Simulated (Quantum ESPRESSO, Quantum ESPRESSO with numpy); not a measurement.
Computed results, one entry a study.

```json
{"subject": "Carriers in GaN", "lattice_ang": [[0.0, 2.2265, 2.2265], [2.2265, 0.0, 2.2265], [2.2265, 2.2265, 0.0]], "atoms": [["Ga", 0.0, 0.0, 0.0], ["N", 0.75, 0.75, 0.75]], "method": "DFT LDA, scalar-relativistic, plane waves, PseudoDojo norm-conserving pseudopotentials", "program": "Quantum ESPRESSO 7.5 and Quantum ESPRESSO with numpy post-processing", "settings_of_one_run": "cutoff 84 Ry, 10×10×10 k-mesh, fixed occupations, SCF threshold 1.00e-11 Ry", "cost": "6 runs, 76 s in all on 4 MPI ranks of Arm Neoverse V1, shared host (the runs of this entry)", "notes": "The valence top is 3-fold degenerate, so holes have several branches whose masses depend on direction. Spin–orbit coupling, left out here, would split a branch off, which lowers the hole density of states and the p-type Seebeck coefficient. Semilocal functionals usually give gaps that are too small, and light masses that are too light along with them. Spin–orbit coupling is left out, which can shift and split bands of the heavier elements.", "results": {"gap": "2.009 eV, direct", "valence_band_maximum": "Γ", "conduction_band_minimum": "Γ", "electron_masses_m": "0.181, 0.181, 0.181", "hole_masses_along_100_from_the_top_branch_down_m": "0.85, 0.85, 0.185", "hole_masses_along_111_from_the_top_branch_down_m": "1.91, 1.91, 0.149", "seebeck_coefficient_at_300_k_p_type_1e19_cm_minus3_x_y_z": "439, 439, 439 µV/K"}}
```

[Launcher and loader lines and one remark on files are left out of these logs.]

[Logs are printed without paths, hosts, clocks, repeated set-up lines and the standing remarks that a program may print on its own settings, such as how far it seeks lower states.]

[Hosts, paths, dates, database ids (printed as entryN), source tags and the programs' standing remarks are cut or masked in the printed files.]
